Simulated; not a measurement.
## Ho (P6_3/mmc): Migdal–Eliashberg transition temperature

What Tc do the phonons of Ho (P6_3/mmc) give, and how does it depend on μ*? The cell shown first is a relaxed one, from steps not shown here.

Calculated with an electronic-structure code; DFT PBE, scalar-relativistic, plane waves, norm-conserving pseudopotentials, 4f of the trivalent lanthanide in the core.

### 1. The cell after earlier relaxation steps

It takes space group P6_3/mmc (No. 194, hexagonal). The conventional cell has a = 3.592 Å, b = 3.592 Å, c = 5.561 Å, α = 90.00°, β = 90.00°, γ = 120.00°. Nearest to Ho lie 12 Ho at 3.47 to 3.59 Å.

### 2. Electron–phonon run: q 3×3×2, k 9×9×4, scattering 12×12×8

The run that gives the couplings also evaluates McMillan's and Allen and Dynes's formulas and, where asked, the Eliashberg equations, over a range of μ*.

input.yaml reads:

```yaml
crystal:
  lattice:
    - [3.5924489717, 0.0, 0.0]
    - [-1.7962244859, 3.1111520713, 0.0]
    - [0.0, 0.0, 5.5614993775]
  atoms:
    - { symbol: Ho, position: [0.3333333333, 0.6666666667, 0.25] }
    - { symbol: Ho, position: [0.6666666667, 0.3333333333, 0.75] }
kpoints:
  mp_grid: { grid: [9, 9, 4] }
hamiltonian:
  xc: pbe
  pseudopotentials:
    kind: nc
    paw: { Ho: "pseudopotentials/pbe/nc/lanthanide_3plus/Ho.nc.paw" }
scf:
  occupations: { method: methfessel_paxton, width: 0.2 }
output:
  eigenvalues: true
phonons:
  method: dfpt
  qmesh: [3, 3, 2]
  temperatures: { t_max: 1000, t_step: 50 }
  qpath:
    path:
      - [[0.0, 0.0, 0.0], [0.5, 0.0, 0.0], [0.33333333, 0.33333333, 0.0], [0.0, 0.0, 0.0], [0.0, 0.0, 0.5], [0.5, 0.0, 0.5], [0.33333333, 0.33333333, 0.5], [0.0, 0.0, 0.5]]
      - [[0.5, 0.0, 0.5], [0.5, 0.0, 0.0]]
      - [[0.33333333, 0.33333333, 0.5], [0.33333333, 0.33333333, 0.0]]
    npoints: 10
  electrical_resistivity:
    mesh: [12, 12, 8]
    temperatures: [20.0, 50.0, 80.0, 100.0, 150.0, 200.0, 273.0, 300.0, 400.0, 500.0, 600.0, 800.0]
  superconductivity: { mesh: [12, 12, 8] }
```

Command:

```sh
dft run input.yaml --threads 4 --pin off --max-ram 10240MiB --backend cpu --events-out ev --progress --plain --runs-dir out
```

Numbers of over 12 decimals in the logs are rounded to 6 here.

Output:

```text
Engine: dft, aarch64-unknown-linux-gnu
Pseudopotentials: kind: nc
Pseudopotential: Ho, nc, valence charge 11, recommended cutoff 680.284656 eV (normal), <dir>
Functional definition: PBE
  parameter kappa = 0.804
  parameter beta = 0.066725
  exchange = pbe_x(kappa = kappa, mu = beta*pi^2/3)
  correlation = pbe_c(beta = beta)
Crystal: 2 atoms, lattice volume = 62.159 Å³
Basis set: ecut = 680.284656 eV, 2489 PW (Γ), exchange–correlation on 64×64×96 points (8 copies of the dense FFT grid, shifted against one another)
Bands: 15, of which v1, the nominal top of the filled ones, is band 11 counted from 1 (10 counted from 0)
Symmetry: 24 space group operations
k-points: 36 of 324
Non-local potential: Ho, projectors of the file, l = 0: 2, l = 1: 2, l = 2: 2, l = 3: 1
Initial density: superposition of atomic densities (chi_scale 0.1, normalization cell)
Initial wavefunctions: pseudopotential atomic-orbital guess
Functional: x = pbe(κ = 0.804, μ = 0.219515), c = pbe(β = 0.066725)
SCF iter   1: F=—  HF=-2402.799474 eV  |F-HF|=—  |Δ(HF+E_count)|=         —  Δρ=1.30e-2  dr2=1.54e-1  ethr=3.10e-3  ⟨swp⟩=4.7  Hψ=2386  notcnv=0
preconditioner: auto → Kerker (q_TF=auto, 2.295 Å⁻¹)  [metal: Δε(μ)=0.120 eV  Ē_g=2.918 eV  σ=0.200 eV  W_gap=0.46  n_scr=10 (ndim 8)  ℏωp=11.5 eV  f_vac=0.000  D(μ)=3.24/eV (n_scr^D=34)]
SCF iter   2: F=—  HF=-2402.778736 eV  |F-HF|=—  |Δ(HF+E_count)|=   2.07e-2  S|Δr|=    0.00e0  Δρ=8.66e-3  dr2=6.75e-2  ethr=6.98e-4  ⟨swp⟩=2.0  Hψ=981  notcnv=0
SCF iter   3: F=—  HF=-2402.766648 eV  |F-HF|=—  |Δ(HF+E_count)|=   1.21e-2  S|Δr|=    0.00e0  Δρ=9.48e-4  dr2=4.53e-4  ethr=3.07e-4  ⟨swp⟩=2.4  Hψ=910  notcnv=0
SCF iter   4: F=—  HF=-2402.766504 eV  |F-HF|=—  |Δ(HF+E_count)|=   1.44e-4  S|Δr|=    0.00e0  Δρ=1.21e-4  dr2=8.46e-6  ethr=2.06e-6  ⟨swp⟩=2.3  Hψ=939  notcnv=0
SCF iter   5: F=—  HF=-2402.766508 eV  |F-HF|=—  |Δ(HF+E_count)|=   3.81e-6  S|Δr|=    0.00e0  Δρ=3.37e-5  dr2=6.39e-7  ethr=3.84e-8  ⟨swp⟩=2.4  Hψ=878  notcnv=0
SCF iter   6: F=—  HF=-2402.766508 eV  |F-HF|=—  |Δ(HF+E_count)|=   2.99e-8  S|Δr|=    0.00e0  Δρ=3.76e-6  dr2=6.60e-9  ethr=2.91e-9  ⟨swp⟩=2.3  Hψ=870  notcnv=0
SCF iter   7: F=—  HF=-2402.766508 eV  |F-HF|=—  |Δ(HF+E_count)|=   1.89e-9  S|Δr|=    0.00e0  Δρ=6.99e-7  dr2=3.04e-10  ethr=3.00e-11  ⟨swp⟩=2.4  Hψ=966  notcnv=0
SCF iter   8: F=-2402.766508 eV  HF=-2402.766508 eV  |F-HF|=4.55e-13  |Δ(HF+E_count)|=  5.91e-11  S|Δr|=    0.00e0  Δρ=1.08e-7  dr2=6.03e-12  ethr=1.00e-12  ⟨swp⟩=7.6  Hψ=3939  notcnv=0
SCF 1 converged in 8 iterations: F = -2402.766508 eV  dr2 = 6.03e-12
NSCF: frozen V_eff on 36 k-points
WARN: eigensolver did not converge in 2 slots of this pass, the one above among them; of largest residual over every band (k=15): 1 band(s) unlocked (lowest unlocked band 14, counted from 0; max residual 4.08e-5 eV among the unlocked bands, 4.08e-5 eV over every band); of lowest unlocked band (k=4): band 14
NSCF: frozen V_eff on 75 k-points
DFPT response loops at q = (0, 0, 0) (fractional): preconditioner auto → Kerker (q_TF=auto, 2.295 Å⁻¹) (partly filled bands, converged f_vac=0.000); β = 1.00, the filter's whole step (`scf.mixing.beta` (0.50) is not read by the response loops under this deck's `scf.mixing.preconditioner`; to damp them name `kerker` or `kerker_dos`, under which they read `scf.mixing.beta`, and type it under 1.00, their step now; both keys bind the ground state too); Broyden in place of MSR1
NSCF: frozen V_eff on 150 k-points
DFPT response loops at q = (0, 0, -0.5) (fractional): mixed as the last ones told, above
NSCF: frozen V_eff on 270 k-points
DFPT response loops at q = (0, 0.333333, 0) (fractional): mixed as the last ones told, above
NSCF: frozen V_eff on 270 k-points
DFPT response loops at q = (0, 0.333333, -0.5) (fractional): mixed as the last ones told, above
NSCF: frozen V_eff on 270 k-points
DFPT response loops at q = (0.333333, 0.333333, 0) (fractional): mixed as the last ones told, above
NSCF: frozen V_eff on 270 k-points
DFPT response loops at q = (0.333333, 0.333333, -0.5) (fractional): mixed as the last ones told, above
SCF iter   1: F=—  HF=-2402.799474 eV  |F-HF|=—  |Δ(HF+E_count)|=         —  Δρ=1.30e-2  dr2=1.54e-1  ethr=3.10e-3  ⟨swp⟩=4.7  Hψ=2386  notcnv=0
SCF iter   2: F=—  HF=-2402.778736 eV  |F-HF|=—  |Δ(HF+E_count)|=   2.07e-2  S|Δr|=    0.00e0  Δρ=8.66e-3  dr2=6.75e-2  ethr=6.98e-4  ⟨swp⟩=2.0  Hψ=981  notcnv=0
SCF iter   3: F=—  HF=-2402.766648 eV  |F-HF|=—  |Δ(HF+E_count)|=   1.21e-2  S|Δr|=    0.00e0  Δρ=9.48e-4  dr2=4.53e-4  ethr=3.07e-4  ⟨swp⟩=2.4  Hψ=910  notcnv=0
SCF iter   4: F=—  HF=-2402.766504 eV  |F-HF|=—  |Δ(HF+E_count)|=   1.44e-4  S|Δr|=    0.00e0  Δρ=1.21e-4  dr2=8.46e-6  ethr=2.06e-6  ⟨swp⟩=2.3  Hψ=939  notcnv=0
SCF iter   5: F=—  HF=-2402.766508 eV  |F-HF|=—  |Δ(HF+E_count)|=   3.81e-6  S|Δr|=    0.00e0  Δρ=3.37e-5  dr2=6.39e-7  ethr=3.84e-8  ⟨swp⟩=2.4  Hψ=878  notcnv=0
SCF iter   6: F=—  HF=-2402.766508 eV  |F-HF|=—  |Δ(HF+E_count)|=   2.99e-8  S|Δr|=    0.00e0  Δρ=3.76e-6  dr2=6.60e-9  ethr=2.91e-9  ⟨swp⟩=2.3  Hψ=870  notcnv=0
SCF iter   7: F=—  HF=-2402.766508 eV  |F-HF|=—  |Δ(HF+E_count)|=   1.89e-9  S|Δr|=    0.00e0  Δρ=6.99e-7  dr2=3.04e-10  ethr=3.00e-11  ⟨swp⟩=2.4  Hψ=966  notcnv=0
SCF iter   8: F=-2402.766508 eV  HF=-2402.766508 eV  |F-HF|=0.00e0  |Δ(HF+E_count)|=  5.91e-11  S|Δr|=    0.00e0  Δρ=1.08e-7  dr2=6.02e-12  ethr=1.00e-12  ⟨swp⟩=2.7  Hψ=2026  notcnv=0
SCF 2 converged in 8 iterations: F = -2402.766508 eV  dr2 = 6.02e-12
NSCF: frozen V_eff on 36 k-points
NSCF: frozen V_eff on 36 k-points
[...]
SCF converged after 8 iterations
Stability not checked: this state was not tested for a lower state beside it, because cold or Methfessel-Paxton smearing, or corrected tetrahedra, fill the levels in a way that the test cannot read (fill_not_monotonic; see scf.lower_state_search)
Free energy (F): -2402.766508 eV
Harris-Foulkes:  -2402.766508 eV  (|F-HF|=4.55e-13)
Internal energy: -2402.767169 eV  (E = F + TS)
E sigma→0 (E₀):  -2402.766673 eV
Entropy (-TS):   0.000661 eV (0.330 meV/atom)
Fermi energy:    10.242332 eV
--- Per-component energies (eV) ---
  E_band       = -267.608946
  E_kinetic    = 589.831844
  E_local      = -1158.428147  (includes V_loc(G=0)·N_el)
  E_nonlocal   = 28.624888
  E_hartree    = 339.645237
  E_xc         = -602.532932
  E_vxc        = -406.927984  (∫ρ·V_xc dr)
  E_ewald      = -1599.908059
  E_smearing   = 0.000661  (= −TS)
  E_closure    = -0.000000  (closes the sum)
  Σ components = -2402.766508   (vs F -2402.766508, Δ=0.00e0)
--- Band table (eV; the first three rows and the last of 36) ---
[...]
interpolated dispersion: 93 rows × 6 modes
  density of states and harmonic sums: on the 21×21×12 q-mesh, interpolated from the force constants of a 3×3×2 supercell (no non-analytic term)
  largest difference from the sums on the solved wave vectors: F 4.74e-2 eV, S 6.17e-5 and C_V 1.43e-5 eV/K
  zero-point energy: 0.029266 eV/cell   skipped modes (ω ≤ 0): 3   left out of the sums: 9.45e-5 of the cell's modes: C_V's classical limit lies that fraction below 3 k_B per atom; for a crystal, a wire or a layer, F and S can be off by more, and a phonons.interpolated_qmesh denser along its periods is the remedy for the sampling
--- Electrical resistivity: potentials and phonons of a 3×3×2 supercell ---
  scattering by harmonic phonons alone, with no dipole-dipole term; scattering by other electrons, impurities, surfaces and spin disorder is left out, and so is spin–orbit coupling
  the resistivity is that of a variational response, whose dependence on the energy is improved iteratively
  at the Fermi level of each mesh (of a tensor a third of its trace):
           mesh   spin    states/(eV spin)  plasma energy (eV)         λ      λ_tr    ħω_log (meV)
        12×12×8                     1.6714              4.1666    0.6640    0.7386           8.368
          6×6×4                     1.7009              3.9328    0.6639    0.7710           8.517
  resistivity on the deck's mesh, µΩ·cm:
     T (K)       trace/3  mesh converged            xx            yy            zz    lowest order   relaxation time
     20.00     4.7444e-1              no     5.5609e-1     5.5609e-1     3.1114e-1       7.4260e-1         4.8312e-1
     50.00      5.9992e0              no      6.9725e0      6.9725e0      4.0524e0        6.5414e0          5.7009e0
     80.00      1.2283e1              no      1.4294e1      1.4294e1      8.2612e0        1.2819e1          1.1609e1
    100.00      1.6250e1              no      1.8921e1      1.8921e1      1.0909e1        1.6853e1          1.5350e1
    150.00      2.5786e1              no      3.0056e1      3.0056e1      1.7246e1        2.6650e1          2.4353e1
    200.00      3.5111e1              no      4.0966e1      4.0966e1      2.3403e1        3.6285e1          3.3169e1
    273.00      4.8655e1              no      5.6856e1      5.6856e1      3.2255e1        5.0330e1          4.5998e1
    300.00      5.3675e1              no      6.2760e1      6.2760e1      3.5505e1        5.5551e1          5.0761e1
    400.00      7.2401e1              no      8.4861e1      8.4861e1      4.7479e1        7.5117e1          6.8563e1
    500.00      9.1368e1              no      1.0735e2      1.0735e2      5.9398e1        9.5099e1          8.6636e1
    600.00      1.1056e2              no      1.3018e2      1.3018e2      7.1327e1        1.1550e2          1.0494e2
    800.00      1.4930e2              no      1.7625e2      1.7625e2      9.5401e1        1.5738e2          1.4189e2
  mean free path at 20 K (of a tensor a third of its trace): 308 nm by what each carries, 237 by the Fermi surface alone
  mean free path at 50 K (of a tensor a third of its trace): 21.6 nm by what each carries, 18.7 by the Fermi surface alone
  mean free path at 80 K (of a tensor a third of its trace): 10.2 nm by what each carries, 9.14 by the Fermi surface alone
  mean free path at 100 K (of a tensor a third of its trace): 7.68 nm by what each carries, 6.91 by the Fermi surface alone
  mean free path at 150 K (of a tensor a third of its trace): 4.82 nm by what each carries, 4.36 by the Fermi surface alone
  mean free path at 200 K (of a tensor a third of its trace): 3.53 nm by what each carries, 3.20 by the Fermi surface alone
  mean free path at 273 K (of a tensor a third of its trace): 2.55 nm by what each carries, 2.31 by the Fermi surface alone
  mean free path at 300 K (of a tensor a third of its trace): 2.31 nm by what each carries, 2.10 by the Fermi surface alone
  mean free path at 400 K (of a tensor a third of its trace): 1.71 nm by what each carries, 1.56 by the Fermi surface alone
  mean free path at 500 K (of a tensor a third of its trace): 1.36 nm by what each carries, 1.23 by the Fermi surface alone
  mean free path at 600 K (of a tensor a third of its trace): 1.13 nm by what each carries, 1.02 by the Fermi surface alone
  mean free path at 800 K (of a tensor a third of its trace): 0.855 nm by what each carries, 0.757 by the Fermi surface alone
  the resistivity times a path that all electrons share, by the Fermi surface of the deck's mesh alone (a third of the trace): 1.131e-15 Ω·m²
  not converged in the mesh (λ_tr; the resistivity at 20 K by 32.65 %; the resistivity at 50 K by 42.45 %; the resistivity at 80 K by 44.30 %; the resistivity at 100 K by 44.45 %; the resistivity at 150 K by 44.19 %; the resistivity at 200 K by 43.78 %; the resistivity at 273 K by 43.11 %; the resistivity at 300 K by 42.75 %; the resistivity at 400 K by 40.98 %; the resistivity at 500 K by 38.82 %; the resistivity at [...]
  vibrations of 18 cells: unjudged by the run; compare a larger repeat
  the changes of the potential over all sites missed a rigid shift's by 0.00 % (the site terms' by 0.00 %)
  at the force constants' own smearing the fine mesh and the k-points of their solves give squared frequencies that differ by 14.0 % of the larger at the most, at (0, 0, 0)
--- Superconductivity: potentials and phonons of a 3×3×2 supercell ---
           mesh         λ    ħω_log (meV)  μ* declared at (meV)
        12×12×8    0.6640           8.368                9.024
          6×6×4    0.6639           8.517                9.158
  λ by the species' shares of the modes' patterns: Ho 0.6640
  with the Fermi level up to 14.3 meV (the hardest mode) off, states and modes as they are: density of states 1.6615 to 1.7051 /eV of one spin and cell, λ 0.6563 to 0.6808
  transition temperature on the deck's mesh (K), isotropic and anisotropic, restricted to the Fermi surface (FSR) and over the full bandwidth (FBW), and the last with the density of states resolved in a narrower window:
        μ*   McMillan   Allen–Dynes      iso. FSR      iso. FBW    aniso. FSR    aniso. FBW  narrow window
      0.08      3.502         3.622         3.488         3.502         3.646         3.657          3.657
      0.10      2.956         3.048         2.880         2.890         3.035         3.043          3.044
      0.12      2.447         2.517         2.330         2.338         2.481         2.487          2.488
      0.13      2.208         2.269         2.078         2.085         2.226         2.231          2.232
      0.14      1.980         2.032         1.841         1.847         1.987         1.991          1.991
      0.16      1.559         1.597         1.416         1.421         1.553         1.556          1.556
      0.20      0.869         0.888         0.755         0.759         0.869         0.872          0.871
  isotope coefficients −∂ln Tc/∂ln M under μ* = 0.13, the force constants as they are, of the isotropic transitions restricted to the Fermi surface and over the full bandwidth: Ho 0.401 and 0.402
  gaps at the Fermi level over the full bandwidth under μ* = 0.1, 0.761 K: 0.343 to 0.633 meV
  gaps at the Fermi level over the full bandwidth under μ* = 0.13, 0.558 K: 0.239 to 0.471 meV
  gaps at the Fermi level over the full bandwidth under μ* = 0.16, 0.389 K: 0.157 to 0.335 meV
  converged in the mesh: between neighbouring meshes, the two finest first, λ moves by 0.03 % and the anisotropic transition temperature over the full bandwidth at μ* = 0.13 by 1.54 %; converged means that the two finest part by at most 2.00 % and 5.00 %
  vibrations of 18 cells: unjudged by the run; compare a larger repeat
  the changes of the potential over all sites missed a rigid shift's by 0.00 % (the site terms' by 0.00 %)
  at the force constants' own smearing the fine mesh and the k-points of their solves give squared frequencies that differ by 14.0 % of the larger at the most, at (0, 0, 0)
```

Run time: 2.9 min. Hardware: 4 threads of Arm Neoverse V2, shared host; peak memory 2.2 GiB.

The column dr2 measures how far the density is from self-consistency, as an energy; F and HF (Harris–Foulkes) agree once it is small.

This run has no spin polarisation, although Ho can carry a moment.

Numbers from this step:

| Item | Value |
| --- | --- |
| volume per atom | 31.08 Å³ |
| metallic on mesh | yes |
| gap on the k-mesh | 0 eV |
| zero point energy | 0.02927 eV/cell |
| share of imaginary modes in the plain interpolation between solved wavevectors | 0 |
| highest frequency, solved or plainly interpolated | 117.5 cm⁻¹ |
| Debye temperature (second moment) | 151 K |
| resistivity at 300 K | 53.68 μΩ cm, mean of the axes |
| coupling constant λ | 0.664 |
| density of states at the Fermi level | 1.671 states/eV a spin and cell |
| log mean phonon energy ħω_log | 8.368 meV |
| transport coupling constant λ_tr | 0.7336, 0.7336, 0.7488 (xx, yy, zz) |
| Drude plasma energy | 3.727, 3.727, 4.93 eV (xx, yy, zz) |
| resistivity times mean free path | 13.38, 13.38, 7.187 × 10⁻¹⁶ Ω m² (xx, yy, zz) |
| second-moment phonon energy ħω₂ | 9.024 meV |
| coupling λ by branch | 0.165, 0.142, 0.115, 0.095, 0.0822, 0.0641 (branches by rank of frequency) |

Transition temperatures:

```tsv
μ*	McMillan Tc (K)	Allen–Dynes Tc (K)	isotropic Fermi-surface Tc (K)	isotropic full bandwidth Tc (K)	anisotropic Fermi-surface Tc (K)	anisotropic full bandwidth Tc (K)	anisotropic narrow window Tc (K)
0.08	3.5	3.62	3.49	3.5	3.65	3.66	3.66
0.1	2.96	3.05	2.88	2.89	3.04	3.04	3.04
0.12	2.45	2.52	2.33	2.34	2.48	2.49	2.49
0.13	2.21	2.27	2.08	2.08	2.23	2.23	2.23
0.14	1.98	2.03	1.84	1.85	1.99	1.99	1.99
0.16	1.56	1.6	1.42	1.42	1.55	1.56	1.56
0.2	0.869	0.888	0.755	0.759	0.869	0.872	0.871
```

[end of part 1 of 2]

[Logs are printed without paths, hosts, clocks, repeated set-up lines and the standing remarks that a program may print on its own settings, such as how far it seeks lower states.]

[Hosts, paths, dates, database ids (printed as entryN), source tags and the programs' standing remarks are cut or masked in the printed files.]
